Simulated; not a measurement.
# ThBr4 (I4_1/amd): V_Br, q = −1, part 2 of 2

One charge state (−1) of a vacancy in ThBr4 (I4_1/amd), run in a cell of 80 host atoms with 1 Br taken out.

Plane-wave PAW DFT, PBEsol; relaxation and single points of a defect supercell at fixed charge in a uniform background.

So far: Set-up; Relaxation, PBEsol.

## (3) Levels and charges at this geometry

Level of this step: plane-wave PAW DFT, PBEsol; single point of a supercell at fixed charge in a uniform background; PAW set soft_1.

The energy is taken again at one point at (¼, ¼, ¼), on the same structure. This run also reports how far each state near the gap is spread.

The sampling is now one point at (¼, ¼, ¼).

Contents of qm1.semi/input.yaml:

```yaml
crystal:
  checkpoint: "../qm1.relax_smeared.run"
  host: checkpoint
total_charge: -1
basis:
  ecutwfc: 420
  xc_grid: 2
hamiltonian:
  xc: pbesol
  pseudopotentials: { kind: paw, paw: { folder: soft_1 }, xc_functional: pbe }
kpoints:
  mp_grid: { grid: [1, 1, 1], shift: [0.25, 0.25, 0.25] }
scf:
  occupations: { method: fermi_dirac, width: 0.01 }
  max_iter: 60
output:
  forces: true
  charged_corrections:
    epsilon: [4.85, 4.85, 4.38]
    static_epsilon: [12.45, 12.45, 7.43]
    defect_position: [0.620146, 0.462702, 0.657444]
  eigenvalues: true
  eigenstates: { localisation: true }
  populations: true
checkpoint:
  read: "../qm1.relax_smeared.run"
  write: "../qm1.semi.run"
  compress: false
  write_wavefunctions: false
  write_every: 100000
```

On the command line:

```console
$ dft run input.yaml --threads 4 --pin off --max-ram 17899MiB --backend cpu --events-out ev --progress --plain --runs-dir out
```

Numbers of over 12 decimals in the logs are rounded to 6 here.

Log:

```text
[...]
crystal.checkpoint: the structure is that of <dir>, a `relax` run, at its step 16: its result, under pbesol at a charge of -1 e; 79 atoms read, 0 with a starting moment; crystal.structure_sha256 for this input is
Th: projections on atomic orbitals take those of the free atom [Xe 4f14 5d10] 5f0 6s2 6p6 6d2 7s2, of charge +0.00 (hamiltonian.pseudopotentials.projection_atoms); [...]
[...]
Crystal: 79 atoms, lattice volume = 2517.505 Å³
Basis set: ecut = 420 eV, 49135 PW (Γ), exchange–correlation on 200×200×200 points (8 copies of the dense FFT grid, shifted against one another)
Bands: 396, of which v1, the nominal top of the filled ones, is band 317 counted from 1 (316 counted from 0)
Symmetry: 1 space group operations
[...]
k-points: 1
[...]
SCF iter  16: F=-381512.327788 eV  HF=-381512.327788 eV  |F-HF|=5.78e-8  |Δ(HF+E_count)|=   8.27e-9  Δρ=9.36e-7  dr2=6.78e-8  ethr=1.58e-11  ⟨swp⟩=7.0  Hψ=1216  notcnv=0
SCF 1 converged in 16 iterations: F = -381512.327788 eV  dr2 = 6.78e-8
[...]
SCF converged after 16 iterations
Free energy (F): -381512.327788 eV
[...]
Internal energy: -381512.295960 eV  (E = F + TS)
E sigma→0 (E₀):  -381512.311874 eV
Entropy (-TS):   -0.031828 eV (-0.403 meV/atom)
Fermi energy:    7.583196 eV
[...]
--- Forces (eV/Å), atoms counted from 1 ---
  atom   1  Th     0.02139944     0.02276564     0.01719247
  atom   2  Th    -0.00943551    -0.01863922     0.00601483
  [... 7 atoms left out ...]
  atom  10  Br     0.02571233    -0.00518546     0.02243502
  [... 3 atoms left out ...]
  atom  14  Br    -0.02145521     0.00162812     0.01483554
  [... 38 atoms left out ...]
  atom  53  Br    -0.03028462     0.00095934     0.04257257
  atom  54  Br     0.01782508    -0.00666081    -0.02251245
  [... 2 atoms left out ...]
  atom  57  Br    -0.02173883     0.00210562    -0.01905752
  atom  58  Br    -0.00112625    -0.01012877     0.01270601
  [... 11 atoms left out ...]
  atom  70  Th    -0.01363280    -0.05099925     0.00589000
  atom  71  Th     0.00059717     0.06874139     0.00597252
  [... 3 atoms left out ...]
  atom  75  Br     0.00182188    -0.01185413    -0.00550043
  [... 3 atoms left out ...]
  atom  79  Br     0.01959190     0.02032434     0.04044540
  max |Σ_I F_I| component: 1.97e-5 eV/Å
[...]
F Makov-Payne    = n/a  (the rows are of the electrons' constant alone; dft place-levels tells what screens the charge)
[...]
--- Band table (eV) ---
[...]
--- Löwdin populations: 79 sites ---
  site symbol       q [e]
     0     Th     11.5218
     1     Th     11.5257
  [... 7 atoms left out ...]
     9     Br      7.0940
  [... 3 atoms left out ...]
    13     Br      7.0921
  [... 38 atoms left out ...]
    52     Br      7.1039
    53     Br      7.1204
  [... 2 atoms left out ...]
    56     Br      7.1199
    57     Br      7.1111
  [... 11 atoms left out ...]
    69     Th     11.5650
    70     Th     11.5607
  [... 3 atoms left out ...]
    74     Br      7.0445
  [... 3 atoms left out ...]
    78     Br      7.0997
  spilling = 0.003239 (of n_electrons = 634.000000)
```

It took 2.4 min on 4 threads of Arm Neoverse V1, shared host; peak memory 4.9 GiB; 9.2 min of CPU time.

Reading the cycles: dr2 is the Hartree energy of the density residual (eV), the measure of convergence; HF is the Harris–Foulkes estimate of the energy, which meets the free energy F at convergence.

Under PBEsol at one point at (¼, ¼, ¼) the largest force component on this structure is 0.07 eV/Å.

States next to the filling edge at the first k-point, on the run's own zero (eigenstates.tsv). The participation number counts the atoms that a state is spread over, of 79; bands count from 0.

```
spin  band  energy (eV)  occupation  participation  largest share on  share
both   312        4.189        2.00           40.7              Br77   0.05
both   313        4.219        2.00           52.8              Br50   0.04
both   314        4.234        2.00           48.2              Br25   0.04
both   315        4.246        2.00           40.3               Br3   0.05
both   316        7.578        1.25           18.9              Th70   0.13
both   317        7.591        0.61           26.6              Th71   0.06
both   318        7.616        0.07           23.7              Th11   0.08
both   319        7.618        0.06           21.6              Th42   0.08
both   320        7.645        0.00           20.8              Th41   0.09
both   321        7.654        0.00           19.0              Th11   0.09
both   322        7.660        0.00           18.6              Th21   0.11
```

Valence electrons by atom (Löwdin), nearest atoms first, with the excess over far atoms of the same element, which can also hold differences between inequivalent host sites (the log counts sites from 0):

```
atom  distance from the centre (Å)  electrons  excess
Br75                          1.71      7.045  -0.065
Th71                          3.13     11.561   0.053
Br58                          3.14      7.111   0.002
Th70                          3.50     11.565   0.057
Br57                          3.54      7.120   0.010
Br54                          3.56      7.120   0.011
Br10                          3.72      7.094  -0.015
Br53                          3.90      7.104  -0.006
```

## (4) Results

| Quantity | Value |
| --- | --- |
| charge | −1 |
| total moment | none, the run has no spin polarisation |
| energy gained in the first finished relaxation of this state as set up | 0.92 eV, from the randomly displaced start |
| largest displacement from the ideal sites | 1.67 Å |
| atoms nearest to the centre | Br 1.71, Th 3.13, Br 3.14, Th 3.50, Br 3.54, Br 3.56 Å |
| states at the filling edge | filled in part |

In words: At charge −1 the cell relaxes by 0.92 eV from its start (a figure that depends in part on that start) in its first finished relaxation; after the last one (PBEsol) atoms stand up to 1.67 Å from the ideal sites. The energy fell by 0.925 eV from the randomly displaced start; against the sites as typed, Br75 ends farthest off, by 1.67 Å, once the mean shift is taken out. Atoms in the farther half of the cell moved by 0.11 Å (median): the host may distort by itself, the coarse k-points may move its atoms, or the cell is too small for the defect's strain, so these moves and energies may not be those of an isolated defect. Under PBEsol at one point at (¼, ¼, ¼), some levels at the filling edge are filled in part, under a smearing of 0.01 eV. Fixed occupations did not converge here, and a width of 0.01 eV did. Filled and empty levels lie under 1 eV apart, and no spin-polarised run was made, so a triplet could lie lower. Keep in mind: one k-point off the zone centre stands for the whole zone; PBEsol makes the gap too small and tends to spread out bound carriers; spin–orbit coupling, which can matter with heavy atoms, is left out.

[Logs are printed without paths, hosts, clocks, repeated set-up lines and the standing remarks that a program may print on its own settings, such as how far it seeks lower states.]

[Hosts, paths, dates, database ids (printed as entryN), source tags and the programs' standing remarks are cut or masked in the printed files.]

[A defect's name tells the site on which it was built; relaxed atoms can leave that site.]

[For some hosts the program warned that the k-mesh of the response run may be too coarse for force constants and the static dielectric constant; such warnings are not shown here.]
